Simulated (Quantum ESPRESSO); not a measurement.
```json
{"subject": "NdMg2: which magnetic order is lowest", "lattice_ang": [[0.0, 4.3355, 4.3355], [4.3355, 0.0, 4.3355], [4.3355, 4.3355, 0.0]], "atoms": [["Nd", 0.0, 0.0, 0.0], ["Nd", 0.25, 0.25, 0.25], ["Mg", 0.625, 0.625, 0.625], ["Mg", 0.125, 0.625, 0.625], ["Mg", 0.625, 0.625, 0.125], ["Mg", 0.625, 0.125, 0.625]], "method": "PBE; plane waves with SSSP 1.3 efficiency PBE potentials, no spin-orbit coupling (and 1 further level or step)", "program": "Quantum ESPRESSO 7.5", "settings_of_one_run": "SSSP 1.3 efficiency PBE, cutoff 680.28 eV, 6×6×6 k-mesh, 30 bands, fermi-dirac occupations, smearing width 0.1 eV, collinear spin, SCF threshold 6.00e-11, mesh matched on, starting moments 3 3 0 0 0 0 μB", "cost": "3 runs, 27 min in all on 2 MPI ranks of Intel Xeon Platinum 8559C (Emerald Rapids), shared host (the runs of this entry)", "notes": "The run is spin-polarised, with a total moment of 7.84 μB a cell (absolute 7.94). The program’s warnings: eigenvalues not converged. Known weakness: open f shell state may not be lowest. Only these 3 starts were compared; other wavevectors, canted and longer-period orders were not. Without a U the 4f states are treated as itinerant, which they seldom are.", "results": {"lowest_state_found": "ferromagnetic (from ferro ++)", "largest_site_moment": "3.60 μB", "next_state_with_moments": "antiferromagnetic, 54.1 meV a seeded atom higher", "state_without_moments": "1497 meV a seeded atom higher"}}
```

[Logs and program files are shortened in this print: banners, set-up blocks, solver, clock and traceback lines can be left out without a mark of their own.]

[Logs are printed without paths, hosts, clocks, repeated set-up lines and the standing remarks that a program may print on its own settings, such as how far it seeks lower states.]

[Hosts, paths, dates, database ids (printed as entryN), source tags and the programs' standing remarks are cut or masked in the printed files.]

[Where a cell is said to come from a database of computed structures, the database is the Materials Project.]
